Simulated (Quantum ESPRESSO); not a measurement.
# N K-edge XANES of YN (Fm-3m)

What does one-electron theory with a core hole give for the N K edge of YN (Fm-3m)?

Program: Quantum ESPRESSO 7.5. Level of theory: X-ray absorption near-edge structure, plane-wave PAW PBE, one-electron final states by a Lanczos continued fraction. Results are calculated unless marked as measured.

**1. Starting point**

Symmetry: Fm-3m, No. 225, cubic system. Conventional cell: a = 4.877 Å, b = 4.877 Å, c = 4.877 Å, α = 90.00°, β = 90.00°, γ = 90.00°. Y has 6 N at 2.44 Å nearest. Nearest to N lie 6 Y at 2.44 Å. Farther neighbours and most contacts between anions are not listed.

**2. The field without a hole**

The ground state comes first: it tells whether the system has a gap, which decides how the excited electron is treated.

The PAW data sets are made with ld1.x, with reconstruction data.

scf.in

```
&control
   calculation='scf', prefix='x', pseudo_dir='../pp', outdir='tmp', tprnfor=.true.
/
&system
   ibrav=0, nat=2, ntyp=2, nbnd=12
   ecutwfc=46, ecutrho=360
   occupations='smearing', smearing='mv', degauss=0.015
/
&electrons
   conv_thr=2.0e-08, electron_maxstep=120
   mixing_beta=0.5
/
ATOMIC_SPECIES
Y 1.0 Y.pbe-spn-kjpaw.UPF
N3 1.0 N.pbe-n-kjpaw.UPF
CELL_PARAMETERS angstrom
  0.00000000 2.43850000 2.43850000
  2.43850000 0.00000000 2.43850000
  2.43850000 2.43850000 0.00000000
ATOMIC_POSITIONS crystal
Y    0.00000000 0.00000000 0.00000000
N3   0.50000000 0.50000000 0.50000000
K_POINTS automatic
9 9 9 0 0 0
```

Run with:

```
$ OMP_NUM_THREADS=1 mpirun --oversubscribe --bind-to none -np 4 pw.x -nk 4 -in scf.in > scf.out
```

Log:

```text
     [... banner and references ...]
using ibrav=0 with symmetry is DISCOURAGED, use correct ibrav instead

     G-vector sticks info
     --------------------

     Using Slab Decomposition

     bravais-lattice index     =            0
     lattice parameter (alat)  =       6.5168  a.u.
     unit-cell volume          =     195.7018 (a.u.)^3
     number of atoms/cell      =            2
     number of atomic types    =            2
     number of electrons       =        16.00
     number of Kohn-Sham states=           12
     kinetic-energy cutoff     =      46.0000  Ry
     charge density cutoff     =     360.0000  Ry
     scf convergence threshold =      2.0E-08
     mixing beta               =       0.5000
     number of iterations used =            8  plain     mixing
     Exchange-correlation= SLA  PW   PBX  PBC
                           (   1   4   3   4   0   0   0)

     celldm(1)=   6.516833  celldm(2)=   0.000000  celldm(3)=   0.000000
     celldm(4)=   0.000000  celldm(5)=   0.000000  celldm(6)=   0.000000

     crystal axes: (cart. coord. in units of alat)
               a(1) = (   0.000000   0.707107   0.707107 )
               a(2) = (   0.707107   0.000000   0.707107 )
               a(3) = (   0.707107   0.707107   0.000000 )

     reciprocal axes: (cart. coord. in units 2 pi/alat)
               b(1) = ( -0.707107  0.707107  0.707107 )
               b(2) = (  0.707107 -0.707107  0.707107 )
               b(3) = (  0.707107  0.707107 -0.707107 )

     ../pp/Y.pbe-spn-kjpaw.UPF
     Pseudo is Projector augmented-wave + core cor, Zval = 11.0
     Shape of augmentation charge: PSQ
     Using radial grid of 1223 points,  6 beta functions with:
                l(1) =   0
                l(2) =   0
                l(3) =   1
                l(4) =   1
                l(5) =   2
                l(6) =   2
     Q(r) pseudized with 0 coefficients

     ../pp/N.pbe-n-kjpaw.UPF
     Pseudo is Projector augmented-wave + core cor, Zval =  5.0
     Shape of augmentation charge: PSQ
     Using radial grid of 1085 points,  4 beta functions with:
                l(1) =   0
                l(2) =   0
                l(3) =   1
                l(4) =   1
     Q(r) pseudized with 0 coefficients

     atomic species   valence    mass     pseudopotential
     Y                11.00     1.00000     Y ( 1.00)
     N3                5.00     1.00000     N ( 1.00)

     48 Sym. Ops., with inversion, found

   Cartesian axes

     site n.     atom                  positions (alat units)
         1        Y      tau(   1) = (   0.0000000   0.0000000   0.0000000  )
         2        N3     tau(   2) = (   0.7071068   0.7071068   0.7071068  )

     number of k points=    35  Marzari-Vanderbilt smearing, width (Ry)=  0.0150
                       cart. coord. in units 2pi/alat
        k(    1) = (   0.0000000   0.0000000   0.0000000), wk =   0.0027435
        k(    2) = (   0.0785674   0.0785674  -0.0785674), wk =   0.0219479
        k(    3) = (   0.1571348   0.1571348  -0.1571348), wk =   0.0219479
        k(    4) = (   0.2357023   0.2357023  -0.2357023), wk =   0.0219479
        k(    5) = (   0.3142697   0.3142697  -0.3142697), wk =   0.0219479
[...]
k(   33) = (  -0.0785674  -0.5499719   0.7071068), wk =   0.0658436
        k(   34) = (  -0.0000000  -0.4714045   0.6285394), wk =   0.0658436
        k(   35) = (  -0.0785674  -0.3928371   0.7071068), wk =   0.0658436

     Dense  grid:    22419 G-vectors     FFT dimensions: (  40,  40,  40)

     Smooth grid:     8291 G-vectors     FFT dimensions: (  30,  30,  30)

     Initial potential from superposition of free atoms

     starting charge      15.9959, renormalised to      16.0000
     Starting wfcs are   17 randomized atomic wfcs
     Checking if some PAW data can be deallocated...

     per-process dynamical memory:    26.5 Mb

     Self-consistent Calculation

[...]
iteration #  6     ecut=    46.00 Ry     beta= 0.50
     Davidson diagonalization with overlap
     ethr =  6.73E-07,  avg # of iterations =  4.0

     WARNING: integrated charge=    15.99994963, expected=    16.00000000

     total energy              =    -311.07408654 Ry
     estimated scf accuracy    <       0.00013830 Ry

     iteration #  7     ecut=    46.00 Ry     beta= 0.50
     Davidson diagonalization with overlap
     ethr =  6.73E-07,  avg # of iterations =  2.0

     WARNING: integrated charge=    15.99999580, expected=    16.00000000

     total energy              =    -311.07409755 Ry
     estimated scf accuracy    <       0.00000804 Ry

     iteration #  8     ecut=    46.00 Ry     beta= 0.50
     Davidson diagonalization with overlap
     ethr =  5.02E-08,  avg # of iterations =  3.0

     WARNING: integrated charge=    16.00001000, expected=    16.00000000

     total energy              =    -311.07409856 Ry
     estimated scf accuracy    <       0.00000056 Ry

     iteration #  9     ecut=    46.00 Ry     beta= 0.50
     Davidson diagonalization with overlap
     ethr =  3.48E-09,  avg # of iterations =  2.5

     End of self-consistent calculation

          k = 0.0000 0.0000 0.0000 (   965 PWs)   bands (ev):

   -28.4908  -8.1385  -8.1385  -8.1385  -0.6254  12.2915  12.2915  12.2915
    15.4430  15.4430  15.4430  16.5232

          k = 0.0786 0.0786-0.0786 (  1007 PWs)   bands (ev):

   -28.4765  -8.2941  -8.1487  -8.1487  -0.4108  11.5435  11.8770  11.8770
    15.5382  15.7461  15.7461  17.2177

          k = 0.1571 0.1571-0.1571 (  1019 PWs)   bands (ev):

   -28.4401  -8.6593  -8.1742  -8.1742   0.1159  10.1843  11.0923  11.0923
    15.8430  16.5397  16.5397  18.5830

          k = 0.2357 0.2357-0.2357 (  1026 PWs)   bands (ev):

   -28.3982  -9.0358  -8.2028  -8.2028   0.7040   8.9875  10.4253  10.4253
    16.5852  17.6282  17.6282  19.5645

          k = 0.3143 0.3143-0.3143 (  1038 PWs)   bands (ev):

   -28.3707  -9.2642  -8.2213  -8.2213   1.0945   8.2895  10.0617  10.0617
    17.6879  18.5562  18.5562  19.3258

          k = 0.1571 0.0000-0.0000 (  1006 PWs)   bands (ev):

[...]
k =-0.2357-0.3928 0.3928 (  1031 PWs)   bands (ev):

[...]
k =-0.1571-0.3143 0.3143 (  1030 PWs)   bands (ev):

[...]
k =-0.0786-0.2357 0.2357 (  1027 PWs)   bands (ev):

[...]
k =-0.0000-0.1571 0.1571 (  1007 PWs)   bands (ev):

[...]
k =-0.1571-0.4714 0.4714 (  1032 PWs)   bands (ev):

[...]
k = 0.3143 0.1571-0.0000 (  1030 PWs)   bands (ev):

[...]
k = 0.3928 0.2357-0.0786 (  1028 PWs)   bands (ev):

[...]
k = 0.4714 0.1571-0.0000 (  1032 PWs)   bands (ev):

[...]
k = 0.0000-0.3143 0.4714 (  1034 PWs)   bands (ev):

[...]
k =-0.0786-0.5500 0.7071 (  1037 PWs)   bands (ev):

   -28.3319  -8.9489  -8.5272  -8.4876   0.0275  10.5441  11.1125  11.2012
    13.7890  19.0043  19.4999  20.3733

          k =-0.0000-0.4714 0.6285 (  1036 PWs)   bands (ev):

   -28.3285  -8.8646  -8.6970  -8.4638   0.2041  10.3006  10.7131  10.9509
    14.8147  18.0175  19.7943  20.0439

          k =-0.0786-0.3928 0.7071 (  1033 PWs)   bands (ev):

   -28.3300  -8.8402  -8.6876  -8.5030   0.3167  10.0212  10.6804  10.7831
    15.7995  16.9621  19.7043  20.1123

     the Fermi energy is    12.2118 ev

!    total energy              =    -311.07409872 Ry
     total all-electron energy =     -6880.496172 Ry
     estimated scf accuracy    <       0.00000001 Ry
     smearing contrib. (-TS)   =       0.00031158 Ry
     internal energy E=F+TS    =    -311.07441031 Ry

     The total energy is F=E-TS. E is the sum of the following terms:
     one-electron contribution =      -5.26844203 Ry
     hartree contribution      =      12.56698223 Ry
     xc contribution           =     -23.78085004 Ry
     ewald contribution        =     -85.63843747 Ry
     one-center paw contrib.   =    -208.95366300 Ry

     convergence has been achieved in   9 iterations

     Forces acting on atoms (cartesian axes, Ry/au):

     atom    1 type  1   force =     0.00000000   -0.00000000   -0.00000000
     atom    2 type  2   force =    -0.00000000    0.00000000    0.00000000

     Total force =     0.000000     Total SCF correction =     0.000000

     XML data file, charge density, pseudopotentials, collected wavefunctions

=------------------------------------------------------------------------------=
   JOB DONE.
=------------------------------------------------------------------------------=
```

Elapsed: 3.3 s, on 4 MPI ranks of Intel Xeon 6975P-C (Granite Rapids), shared host; peak memory 0.08 GiB; 12 s of CPU time.

Absorbing atoms carry a label of their own (element plus a letter or digit), as the spectrum program needs them as separate species.

The mesh shows no gap, so the system is treated as a metal and the core electron is put at the Fermi level (neutral cell).

**3. Spectrum without a core hole, N atom 2**

This cheap baseline ignores the attraction of the hole: it shows the absorber's empty states as they are in the ground state.

The absorber has 6 Y at 2.44 Å (octahedral, site symmetry m-3m).

xspectra.in

```
&input_xspectra
   calculation='xanes_dipole', edge='K'
   prefix='x', outdir='tmp', xiabs=2, xe0=12.2118
   xonly_plot=.false., x_save_file='xanes.sav'
   xniter=3000, xcheck_conv=20, xerror=0.005
   xcoordcrys=.false., xepsilon(1)=1, xepsilon(2)=0, xepsilon(3)=0
/
&plot
   xnepoint=413, xemin=-10, xemax=45, terminator=.true., cut_occ_states=.true.
   xgamma=0.4
/
&pseudos
   filecore='../N.wfc'
/
&cut_occ
   cut_desmooth=0.1, cut_stepl=0.05, cut_stepu=0.05, cut_ierror=1e-5
/
10 10 10 0 0 0
```

Run with:

```
$ OMP_NUM_THREADS=1 mpirun --oversubscribe --bind-to none -np 4 xspectra.x -nk 4 -in xspectra.in > xspectra.out
```

Log:

```text
     [... banner and references ...]
Reading input_file

     calculation: xanes_dipole

     xepsilon  [cartesian coordinates]:   1.000000   0.000000   0.000000

     xonly_plot: FALSE
        => complete calculation: Lanczos + spectrum plot

     filecore (core-wavefunction file): ../N.wfc

     main plot parameters:
        cut_occ_states: TRUE
        gamma_mode:  constant
        -> using xgamma [eV]:  0.40
        xemin [eV]: -10.00
        xemax [eV]:  45.00
        xnepoint:  413
        xe0 [eV]:  12.211800 (energy zero read in input file)

[...]
Results of STEP 1 successfully written in x_save_file
     x_save_file name:
     ->  xanes.sav
     x_save_file version:  2

     ... End STEP 1 ...

     ... Begin STEP 2 ...

     The spectrum is calculated using the following parameters:
        xe0 [eV]:   12.2118
        the occupied states are elimintate from the spectrum
        xemin [eV]: -10.00
        xemax [eV]:  45.00
        xnepoint:  413
        constant broadening parameter [eV]:    0.400
        Core level energy [eV]:  -409.9
         (from electron binding energy of neutral atoms in X-ray data booklet)

     Cross-section successfully written in xanes.dat

     ... End STEP 2 ...

                                END JOB XSpectra
```

The job ended after 16 s (4 MPI ranks; peak memory 0.11 GiB).

The N K spectrum, N atom 2, no core hole (energy from the energy zero of the input (xe0, at the border of filled and empty states); intensity scaled to a mean of 1 over the first 20 eV; the points at xe0, where the cut of filled states can leave a spike, are interpolated):

```csv
E (eV),intensity
-2.00,0.03
-1.25,0.05
-0.50,0.07
0.25,0.12
1.00,0.23
1.75,0.37
2.50,0.57
3.25,0.79
4.00,0.93
4.75,1.12
5.50,1.47
6.25,1.93
7.00,1.57
7.75,1.42
8.50,1.28
9.25,1.65
10.00,2.23
10.75,1.91
11.50,1.11
12.25,1.22
13.00,1.61
13.75,1.05
14.50,0.83
15.25,0.68
16.00,0.71
16.75,0.81
17.50,0.31
18.25,0.22
19.00,0.24
19.75,0.54
20.50,0.53
21.25,0.40
22.00,0.48
22.75,0.95
23.50,0.94
24.25,1.03
25.00,1.56
25.75,2.77
26.50,1.38
27.25,0.87
28.00,0.68
28.75,0.55
29.50,0.53
30.25,0.60
31.00,0.60
31.75,0.48
```

Main maxima below 24 eV (height): 6.2 eV (1.96), 10.3 eV (2.31), 12.8 eV (1.67), 16.6 eV (0.91), 20.0 eV (0.63) and 23.0 eV (1.11). A K edge sees empty p states on the absorber.

**4. Another broadening**

The final state's lifetime shortens with energy, so measured features broaden above the edge; the saved Lanczos coefficients are redrawn with a width that grows.

xspectra_plot.in

```
&input_xspectra
   calculation='xanes_dipole', edge='K'
   prefix='x', outdir='tmp', xiabs=2, xe0=12.2118
   xonly_plot=.true., x_save_file='xanes.sav'
   xniter=3000, xcheck_conv=20, xerror=0.005
   xcoordcrys=.false., xepsilon(1)=1, xepsilon(2)=0, xepsilon(3)=0
/
&plot
   xnepoint=413, xemin=-10, xemax=45, terminator=.true., cut_occ_states=.true.
   gamma_mode='variable', gamma_energy(1)=4, gamma_energy(2)=25, gamma_value(1)=0.3, gamma_value(2)=2.5
/
&pseudos
   filecore='../N.wfc'
/
&cut_occ
   cut_desmooth=0.1, cut_stepl=0.05, cut_stepu=0.05, cut_ierror=1e-5
/
10 10 10 0 0 0
```

Run with:

```
$ OMP_NUM_THREADS=1 xspectra.x -in xspectra_plot.in > xspectra_plot.out
```

Log:

```text
     [... banner and references ...]
Reading input_file
     -------------------------------------------------------------------------

     calculation: xanes_dipole

     xonly_plot: TRUE
        => only the spectrum plot

     main plot parameters:
        cut_occ_states: TRUE
        gamma_mode:  variable
        -> first, constant up to point ( 4.00, 0.30) [eV]
        -> then, linear up to point (25.00, 2.50) [eV]
        -> finally, constant up to xemax
        xemin [eV]: -10.00
        xemax [eV]:  45.00
        xnepoint:  413
[...]
xemin [eV]: -10.00
        xemax [eV]:  45.00
        xnepoint:  413
        energy-dependent broadening parameter:
         -> first, constant up to point ( 4.00, 0.30) [eV]
         -> then, linear up to point (25.00, 2.50) [eV]
         -> finally, constant up to xemax
        Core level energy [eV]:  -409.9
         (from electron binding energy of neutral atoms in X-ray data booklet)

     Cross-section successfully written in xanes.dat

     -------------------------------------------------------------------------
                                END JOB XSpectra
     -------------------------------------------------------------------------
[key lines of the parts left out:]
Fermi level [eV]:  12.5250
```

It took 6.5 s on 1 MPI rank; peak memory 0.1 GiB.

With a Lorentzian half width 0.3 eV up to 4 eV, rising linearly to 2.5 eV at 25 eV, the maxima are 6.2 eV (1.80) and 10.0 eV (1.78).

**5. Reference energy of the supercell**

The photon energy needs a difference of total energies, so the cell and mesh of the coming hole run are first run without a hole.

scf.in

```
&control
   calculation='scf', prefix='x', pseudo_dir='../pp', outdir='tmp', tprnfor=.true.
/
&system
   ibrav=0, nat=12, ntyp=2, nbnd=59
   ecutwfc=46, ecutrho=360
   occupations='smearing', smearing='mv', degauss=0.015
/
&electrons
   conv_thr=1.2e-07, electron_maxstep=120
   mixing_beta=0.5
/
ATOMIC_SPECIES
Y 1.0 Y.pbe-spn-kjpaw.UPF
N 1.0 N.pbe-n-kjpaw.UPF
CELL_PARAMETERS angstrom
  2.43850000 4.87700000 2.43850000
  2.43850000 -4.87700000 2.43850000
  2.43850000 -2.43850000 -4.87700000
ATOMIC_POSITIONS crystal
Y    0.00000000 0.00000000 0.00000000
Y    0.66666667 0.00000000 0.33333333
Y    0.50000000 0.50000000 0.00000000
Y    0.33333333 0.00000000 0.66666667
Y    0.16666667 0.50000000 0.33333333
Y    0.83333333 0.50000000 0.66666667
N    0.75000000 0.25000000 0.00000000
N    0.41666667 0.25000000 0.33333333
N    0.25000000 0.75000000 0.00000000
N    0.08333333 0.25000000 0.66666667
N    0.91666667 0.75000000 0.33333333
N    0.58333333 0.75000000 0.66666667
K_POINTS automatic
5 5 5 0 0 0
```

Run with:

```
$ OMP_NUM_THREADS=1 mpirun --oversubscribe --bind-to none -np 4 pw.x -nk 4 -in scf.in > scf.out
```

Log:

```text
     [... banner and references ...]
[banner, memory and clock lines left out]
Found identity + ( -0.3333  0.0000  0.3333) symmetry
     This is a supercell, fractional translations are disabled
     using ibrav=0 with symmetry is DISCOURAGED, use correct ibrav instead

     G-vector sticks info

     bravais-lattice index     =            0
     lattice parameter (alat)  =      11.2875  a.u.
     unit-cell volume          =    1174.2110 (a.u.)^3
[...]
atom    3 type  1   force =     0.00000000    0.00000000    0.00000000
[...]
atom   11 type  2   force =     0.00000027    0.00000039   -0.00000126
     atom   12 type  2   force =    -0.00000126    0.00000039    0.00000027

     Total force =     0.000014     Total SCF correction =     0.000018
     SCF correction compared to forces is large: reduce conv_thr to get better values

     XML data file, charge density, pseudopotentials, collected wavefunctions
[key lines of the parts left out:]
!    total energy              =   -1866.43925252 Ry
the Fermi energy is    12.3898 ev
convergence has been achieved in  15 iterations
```

Wall time 74 s (4 MPI ranks); peak memory 0.3 GiB.

Reference energy: -561683.444 eV with the cores included.

(Continued in part 2 of 3.)

[Banner, clock and machine lines of the logs are left out without a mark of their own.]

[Logs are printed without paths, hosts, clocks, repeated set-up lines and the standing remarks that a program may print on its own settings, such as how far it seeks lower states.]

[Hosts, paths, dates, database ids (printed as entryN), source tags and the programs' standing remarks are cut or masked in the printed files.]

[Lists of maxima count a maximum above −3 eV only where it reaches 4 % of the highest in the window and stands out from its surroundings by 2 % of it (1.5 % where it reaches 55 %); shoulders and weaker maxima are passed over, and of the rest the first, up to two pre-edge ones and the few strongest are named.]
